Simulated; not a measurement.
# Formation energy and levels of the complex V_F-Lu_Mg in MgF2 (P4_2/mnm)

Wanted: the transition levels of a complex in MgF2 (P4_2/mnm), from a cell of 72 host atoms with 1 site emptied and Lu put on another atom's site.

Calculated with an electronic-structure code; place-levels on PBEsol runs: charge-transition levels and formation energies with image-charge correction and potential alignment at the atomic sites; PAW set soft_1.

### 1. The structure

The cell holds 71 atoms: 23 Mg, 47 F and 1 Lu. Its edges and angles: a = 9.279 Å, b = 9.279 Å, c = 9.191 Å, α = 90.0°, β = 90.0°, γ = 90.0°. It derives from MgF2 (space group P4_2/mnm). Nearest the centre at fractional (0.326, 0.674, 0.500): Lu25 at 1.00 Å, F28 at 2.24 Å, F32 at 2.24 Å, F27 at 2.24 Å, F34 at 2.24 Å, Mg61 at 2.75 Å, Mg67 at 2.75 Å, F29 at 2.99 Å.

Screening for the image-charge correction: ε∞ = (2.03, 2.03, 2.06), ε0 = (5.73, 5.73, 4.84), from a response run on this crystal (DFPT, PBEsol) at that run's own cell.

The cell's shortest repeat is 9.2 Å.

### 2. Charge states

Levels follow from differences of total energies between charge states, each relaxed by itself.

Each atom starts 0.05 Å or so off its site in a random direction: a symmetric start keeps its symmetry, and would miss off-centre moves and Jahn–Teller distortions. Forces are taken at one point at (¼, ¼, ¼). The cell holds 1 electron more than the neutral one, with a uniform background that keeps it neutral on the whole. The electron count is odd, so at least one spin is unpaired; this run locks the moment at 1 μB.

The sampling was tested on the host first: at the k-points planned (1x1x1 shifted 0.25 0.25 0.25) its energy lies 0.000 eV an atom from the dense-mesh value, under the bound of 0.02 eV set for this test; that bounds the host's error, not the defect's.

One state's input; the others differ in charge, spin, start and seed, and in occupations where the table says so.

Input file qm1_M1.relax/input.yaml:

```yaml
crystal:
  lattice:
    - [9.27873723, 0.0, 0.0]
    - [0.0, 9.27873723, 0.0]
    - [0.0, 0.0, 9.19092355]
  atoms:
    - { symbol: Mg, position: [0.25, 0.25, 0.16666667] }
    - { symbol: Mg, position: [0.0, 0.0, 0.0] }
[... 6 atom lines left out ...]
    - { symbol: F, position: [0.34826869, 0.34826869, 0.33333333] }
[... 2 atom lines left out ...]
    - { symbol: F, position: [0.09826869, 0.40173131, 0.5] }
[... 2 atom lines left out ...]
    - { symbol: F, position: [0.34826869, 0.34826869, 0.66666667] }
[... 3 atom lines left out ...]
    - { symbol: Mg, position: [0.25, 0.75, 0.16666667] }
[... 2 atom lines left out ...]
    - { symbol: F, position: [0.40173131, 0.59826869, 0.16666667] }
[... 2 atom lines left out ...]
    - { symbol: Lu, position: [0.25, 0.75, 0.5] }
[... 1 atom line left out ...]
    - { symbol: F, position: [0.34826869, 0.84826869, 0.33333333] }
    - { symbol: F, position: [0.15173131, 0.65173131, 0.33333333] }
    - { symbol: F, position: [0.09826869, 0.90173131, 0.5] }
    - { symbol: Mg, position: [0.25, 0.75, 0.83333333] }
    - { symbol: Mg, position: [0.0, 0.5, 0.66666667] }
    - { symbol: F, position: [0.34826869, 0.84826869, 0.66666667] }
    - { symbol: F, position: [0.40173131, 0.59826869, 0.83333333] }
    - { symbol: F, position: [0.15173131, 0.65173131, 0.66666667] }
[... 12 atom lines left out ...]
    - { symbol: F, position: [0.59826869, 0.40173131, 0.5] }
[... 13 atom lines left out ...]
    - { symbol: Mg, position: [0.5, 0.5, 0.33333333] }
[... 2 atom lines left out ...]
    - { symbol: F, position: [0.65173131, 0.65173131, 0.33333333] }
    - { symbol: F, position: [0.59826869, 0.90173131, 0.5] }
[... 1 atom line left out ...]
    - { symbol: Mg, position: [0.5, 0.5, 0.66666667] }
[... 2 atom lines left out ...]
    - { symbol: F, position: [0.65173131, 0.65173131, 0.66666667] }
    - { symbol: F, position: [0.59826869, 0.90173131, 0.83333333] }
  host:
    repeats: [2, 2, 3]
    atoms:
      - { symbol: Mg, position: [0.5, 0.5, 0.5] }
      - { symbol: Mg, position: [0.0, 0.0, 0.0] }
      - { symbol: F, position: [0.69653738, 0.69653738, 0.0] }
      - { symbol: F, position: [0.80346262, 0.19653738, 0.5] }
      - { symbol: F, position: [0.30346262, 0.30346262, 0.0] }
      - { symbol: F, position: [0.19653738, 0.80346262, 0.5] }
total_charge: -1
basis:
  ecutwfc: 420
  xc_grid: 2
hamiltonian:
  xc: pbesol
  pseudopotentials: { kind: paw, paw: { folder: soft_1 }, xc_functional: pbe }
kpoints:
  mp_grid: { grid: [1, 1, 1], shift: [0.25, 0.25, 0.25] }
magnetization:
  spin_polarized: true
  initial_magnetization: 1
  spin_locking: { lock_magnetization: hard }
scf:
  occupations: { method: fixed }
  max_iter: 80
output:
  forces: true
  charged_corrections:
    epsilon: [2.03, 2.03, 2.06]
    static_epsilon: [5.73, 5.73, 4.84]
    defect_position: [0.325866, 0.674134, 0.5]
relax:
  f_tol: 0.02
  max_steps: 80
  random_displacement: { amplitude: 0.05, seed: 587 }
checkpoint:
  write: "../qm1_M1.relax.run"
  compress: false
  write_wavefunctions: true
  write_every: 100000
```

Run with:

```
dft run input.yaml --threads 4 --pin off --max-ram 15073MiB --backend cpu --events-out ev --progress --plain --runs-dir out
```

Defect states can disperse in a cell of this size, so the energy is taken again at a 2×2×2 shifted mesh, on the relaxed structure.

The run of this state that the levels use, under PBEsol:

Input file qm1_M1.point/input.yaml:

```yaml
crystal:
  checkpoint: "../qm1_M1.relax.run"
  host: checkpoint
total_charge: -1
basis:
  ecutwfc: 420
  xc_grid: 2
hamiltonian:
  xc: pbesol
  pseudopotentials: { kind: paw, paw: { folder: soft_1 }, xc_functional: pbe }
kpoints:
  mp_grid: { grid: [2, 2, 2], shift: [0.5, 0.5, 0.5] }
magnetization:
  spin_polarized: true
  initial_magnetization: 1
  spin_locking: { lock_magnetization: hard }
scf:
  occupations: { method: fermi_dirac, width: 0.01 }
  max_iter: 80
output:
  forces: true
  eigenvalues: true
  charged_corrections:
    epsilon: [2.03, 2.03, 2.06]
    static_epsilon: [5.73, 5.73, 4.84]
    defect_position: [0.325866, 0.674134, 0.5]
  eigenstates: { localisation: true }
  populations: true
  efg: {}
checkpoint:
  read: "../qm1_M1.relax.run"
  write: "../qm1_M1.point.run"
  compress: false
  write_wavefunctions: false
  write_every: 100000
```

Relaxations under PBEsol at one point at (¼, ¼, ¼); times on 4 threads of Arm Neoverse V2, shared host:

```tsv
charge	moment (μB)	occupations	outcome	steps	largest displacement against the far atoms (Å)	time
−1	1	fixed	converged	7	0.35	4.1 min
0	0	fixed	converged	6	0.28	98 s
0	2	fixed	converged	9	0.36	4.9 min
+1	1	fixed	converged	7	0.15	3 min
+2	0	fixed	converged	5	0.28	82 s
+2	2	fixed	converged	6	0.14	4 min
+3	1	fixed	converged	6	0.28	4.4 min
```

Single points under PBEsol at a 2×2×2 shifted mesh; times on 4 threads of Arm Neoverse V2, shared host:

```tsv
charge	moment (μB)	occupations	outcome	time
−1	1	fermi-dirac	converged	3.4 min
0	0	fermi-dirac	converged	81 s
0	2	fermi-dirac	converged	3.6 min
+1	1	fermi-dirac	converged	3 min
+2	0	fermi-dirac	converged	70 s
+2	2	fermi-dirac	converged	3.8 min
+3	1	fermi-dirac	converged	3.7 min
```

Distances (Å) from the ideal centre to the nearest atoms after relaxation with PBEsol:

```tsv
charge	moment (μB)	1.	2.	3.	4.	5.	6.
−1	1	Lu 0.64	F 2.37	F 2.37	F 2.42	F 2.43	Mg 2.63
0	0	Lu 0.72	F 2.34	F 2.35	F 2.35	F 2.35	Mg 2.68
0	2	Lu 0.64	F 2.37	F 2.38	F 2.39	F 2.39	Mg 2.75
+1	1	Lu 0.86	F 2.32	F 2.33	F 2.33	F 2.33	Mg 2.84
+2	0	Lu 1.26	F 2.21	F 2.21	F 2.22	F 2.22	Mg 3.02
+2	2	Lu 0.85	F 2.33	F 2.33	F 2.33	F 2.33	Mg 2.84
+3	1	Lu 1.26	F 2.21	F 2.22	F 2.23	F 2.24	Mg 3.02
```

### 3. place-levels, PBEsol

A charged cell interacts with its images and the background, and its potential has another zero than the host's. place-levels removes the first by a point-charge model, screened by the static dielectric constant since the ions have relaxed around the charge, and the second by comparing potentials at atoms far from the defect.

The host is a run of the defect-free crystal in the same cutoffs, grids and k-points, so that basis and sampling errors cancel in part in the differences. Its band edges come from a run of the primitive cell that searches the zone for them. The host is run in a cell of 18 atoms on a matching mesh. Chemical potentials are energies per atom of F (F2 molecule), Mg (hcp) and Lu (hcp), run with the same functional and cutoff.

Input file levels.point.yaml:

```yaml
host:
  run: host.point.run
  levels_from: { run: edges.point.run }
states: [qm1_M1.point.run, q0.point.run, q0_M2.point.run, qp1_M1.point.run, qp2.point.run, qp2_M2.point.run, qp3_M1.point.run]
geometry_from:
  qm1_M1.point.run: qm1_M1.relax.run
  q0.point.run: q0.relax.run
  q0_M2.point.run: q0_M2.relax.run
  qp1_M1.point.run: qp1_M1.relax.run
  qp2.point.run: qp2.relax.run
  qp2_M2.point.run: qp2_M2.relax.run
  qp3_M1.point.run: qp3_M1.relax.run
  host.point.run: host.relax.run
chemical_potentials:
  F:
    energy: -797.650638
    dataset: "<sha256 of the dataset>"
  Mg:
    energy: -1912.054729
    dataset: "<sha256 of the dataset>"
  Lu:
    energy: -14612.10159
    dataset: "<sha256 of the dataset>"
epsilon: [2.03, 2.03, 2.06]
static_epsilon: [5.73, 5.73, 4.84]
vertical:
  - { from: qm1_M1.point.run, to: qm1_M1.point_neutral.run }
  - { from: qp1_M1.point.run, to: qp1_M1.point_neutral.run }
  - { from: qp2.point.run, to: qp2.point_neutral.run }
  - { from: qp2_M2.point.run, to: qp2_M2.point_neutral.run }
  - { from: qp3_M1.point.run, to: qp3_M1.point_neutral.run }
```

Run with:

```
dft place-levels levels.point.yaml -- --threads 4 --pin off --max-ram 15073MiB
```

Numbers of over 12 decimals in the logs are rounded to 6 here.

The log of the run:

```text
[... repeated set-up lines and file paths are left out, and long positions are rounded to six places ...]
(+3/+2) 0.000 eV above the valence edge (-1.219 eV without the band-filling correction), 6.887 eV under the conduction edge
(+2/+1) 3.908 eV above the valence edge, 2.980 eV under the conduction edge
(+1/0) 5.187 eV above the valence edge, 1.700 eV under the conduction edge
(0/-1) 6.947 eV above the valence edge (+7.821 eV without the band-filling correction), in the conduction band
formation energy of charge +3: -2.075 eV with the Fermi level at the valence edge
formation energy of charge +2: -2.075 eV with the Fermi level at the valence edge
formation energy of charge +1: +1.832 eV with the Fermi level at the valence edge
formation energy of charge 0: +7.020 eV with the Fermi level at the valence edge
formation energy of charge -1: +13.967 eV with the Fermi level at the valence edge
vertical -1 to 0: no energy, since no alignment is typed
  the change from vertical[0].from (qm1_M1.point.run) to vertical[0].to (qm1_M1.point_neutral.run): by its potential at epsilon [2.03, 2.03, 2.06] it stands at 0.350 0.651 0.500, with an rms radius of about 3.0 Å (1.5 1.5 2.1 Å across the planes of the cell's [...]
vertical +1 to 0: no energy, since no alignment is typed
  the change from vertical[1].from (qp1_M1.point.run) to vertical[1].to (qp1_M1.point_neutral.run): by its potential at epsilon [2.03, 2.03, 2.06] it stands at 0.386 0.614 0.500, with an rms radius of about 2.6 Å (1.5 1.5 1.4 Å across the planes of the cell's [...]
vertical +2 to 0: no energy, since no alignment is typed
  the change from vertical[2].from (qp2.point.run) to vertical[2].to (qp2.point_neutral.run): by its potential at epsilon [2.03, 2.03, 2.06] it stands at 0.370 0.629 0.500, with an rms radius of about 3.3 Å (2.0 2.0 1.8 Å across the planes of the cell's [...]
vertical +2 to 0: no energy, since no alignment is typed
  the change from vertical[3].from (qp2_M2.point.run) to vertical[3].to (qp2_M2.point_neutral.run): by its potential at epsilon [2.03, 2.03, 2.06] it stands at 0.405 0.594 0.500, with an rms radius of about 4.3 Å (2.4 2.4 2.6 Å across the planes of the cell's [...]
vertical +3 to 0: no energy, since no alignment is typed
  the change from vertical[4].from (qp3_M1.point.run) to vertical[4].to (qp3_M1.point_neutral.run): by its potential at epsilon [2.03, 2.03, 2.06] it stands at 0.378 0.624 0.501, with an rms radius of about 4.4 Å (2.5 2.5 2.5 Å across the planes of the cell's [...]
  edges by pbesol of host.levels_from (edges.point.run), its mesh sampled to repeats of 27.57 Å (the valence edge +0.099 eV and the conduction edge -0.585 eV from those of the host's own run), gap 6.887 eV; the host is sampled to repeats of 26.12 Å
  the defect's cells are sampled to repeats of 26.12 Å, like sampling
  charge +3: -96340.6394 eV with its correction of +3.537 eV, at epsilon [5.73, 5.73, 4.84], aligned at sites: -0.0418 eV, mean over 36 atomic sites at or beyond 4.60 Å from the defect at [0.3259, 0.6741, 0.5000], with +0.000000 for the charge's moments and [...]
  charge +2: -96339.6537 eV with its correction of +2.023 eV, at epsilon [5.73, 5.73, 4.84], aligned at sites: +0.1975 eV, mean over 36 atomic sites at or beyond 4.60 Å from the defect at [0.3259, 0.6741, 0.5000], with +0.000000 for the charge's moments and [...]
  charge +1: -96333.5410 eV with its correction of +0.657 eV, at epsilon [5.73, 5.73, 4.84], aligned at sites: +0.2501 eV, mean over 36 atomic sites at or beyond 4.60 Å from the defect at [0.3259, 0.6741, 0.5000], with +0.000000 for the charge's moments and [...]
  charge 0: +0.000 eV for its dipole among its images, +0.000 omitted
  charge -1: -96316.1228 eV with its correction of +0.049 eV, at epsilon [5.73, 5.73, 4.84], aligned at sites: +0.3581 eV, mean over 36 atomic sites at or beyond 4.60 Å from the defect at [0.3259, 0.6741, 0.5000], with -0.022040 for the charge's moments and [...]
  charge +2: states[5] (qp2_M2.point.run) stands 4.716 eV higher, with a moment of 2.00 μB against 0.00
  charge 0: states[2] (q0_M2.point.run) stands 1.549 eV higher, with a moment of 2.00 μB against 0.00
  of states[6] (qp3_M1.point.run): it parts from the run at its places by a charge that spreads by about 2.5 Å along one vector (1.6 Å or more is wide), by its potential at epsilon [2.03, 2.03, 2.06], taken for that of held ions (one typed too small widens [...]
  of states[4] (qp2.point.run): it parts from the run at its places by a charge that spreads by about 2 Å along one vector (1.6 Å or more is wide), by its potential at epsilon [2.03, 2.03, 2.06], taken for that of held ions (one typed too small widens it), [...]
  of states[3] (qp1_M1.point.run): its displacements don't fall off away from the defect: farther atoms stand 0.018 Å off the host's places. [...]
  of states[1] (q0.point.run): its alignment with the host at atomic sites is doubtful: the mean over the far sites moves by +0.0563 eV from their farther parts to their nearer, more than 0.05 eV. [...]
  of states[0] (qm1_M1.point.run): it parts from the run at its places by a charge that spreads by about 2.1 Å along one vector (1.6 Å or more is wide), by its potential at epsilon [2.03, 2.03, 2.06], taken for that of held ions (one typed too small widens [...]
  of states[5] (qp2_M2.point.run): it parts from the run at its places by a charge that spreads by about 2.6 Å along one vector (1.6 Å or more is wide), by its potential at epsilon [2.03, 2.03, 2.06], taken for that of held ions (one typed too small widens [...]
  of states[2] (q0_M2.point.run): its displacements don't fall off away from the defect: farther atoms stand 0.014 Å off the host's places. [...]
  of vertical[0].from (qm1_M1.point.run): its displacements don't fall off away from the defect: farther atoms stand 0.021 Å off the host's places. [...]
  of vertical[0].to (qm1_M1.point_neutral.run): its displacements don't fall off away from the defect: farther atoms stand 0.021 Å off the host's places. [...]
  of vertical[1].from (qp1_M1.point.run): its displacements don't fall off away from the defect: farther atoms stand 0.018 Å off the host's places. [...]
  of vertical[1].to (qp1_M1.point_neutral.run): its displacements don't fall off away from the defect: farther atoms stand 0.018 Å off the host's places. [...]
  of vertical[2].from (qp2.point.run): its displacements don't fall off away from the defect: farther atoms stand 0.061 Å off the host's places. [...]
  of vertical[2].to (qp2.point_neutral.run): its displacements don't fall off away from the defect: farther atoms stand 0.061 Å off the host's places. [...]
  of vertical[3].from (qp2_M2.point.run): its displacements don't fall off away from the defect: farther atoms stand 0.018 Å off the host's places. [...]
  of vertical[3].to (qp2_M2.point_neutral.run): its displacements don't fall off away from the defect: farther atoms stand 0.018 Å off the host's places. [...]
  of vertical[4].from (qp3_M1.point.run): its displacements don't fall off away from the defect: farther atoms stand 0.063 Å off the host's places. [...]
  of vertical[4].to (qp3_M1.point_neutral.run): its displacements don't fall off away from the defect: farther atoms stand 0.063 Å off the host's places. [...]
```

Elapsed: 0.73 s, on 4 threads of Arm Neoverse V2, shared host.

(Continued in part 2 of 2.)

[Logs are printed without paths, hosts, clocks, repeated set-up lines and the standing remarks that a program may print on its own settings, such as how far it seeks lower states.]

[Hosts, paths, dates, database ids (printed as entryN), source tags and the programs' standing remarks are cut or masked in the printed files.]

[Where a table of states has a column of steps, it counts the stored structures, which are thinned; the runs took as many ionic steps or more.]

[A defect's name tells the site on which it was built; relaxed atoms can leave that site.]

[For some hosts the program warned that the k-mesh of the response run may be too coarse for force constants and the static dielectric constant; such warnings are not shown here.]
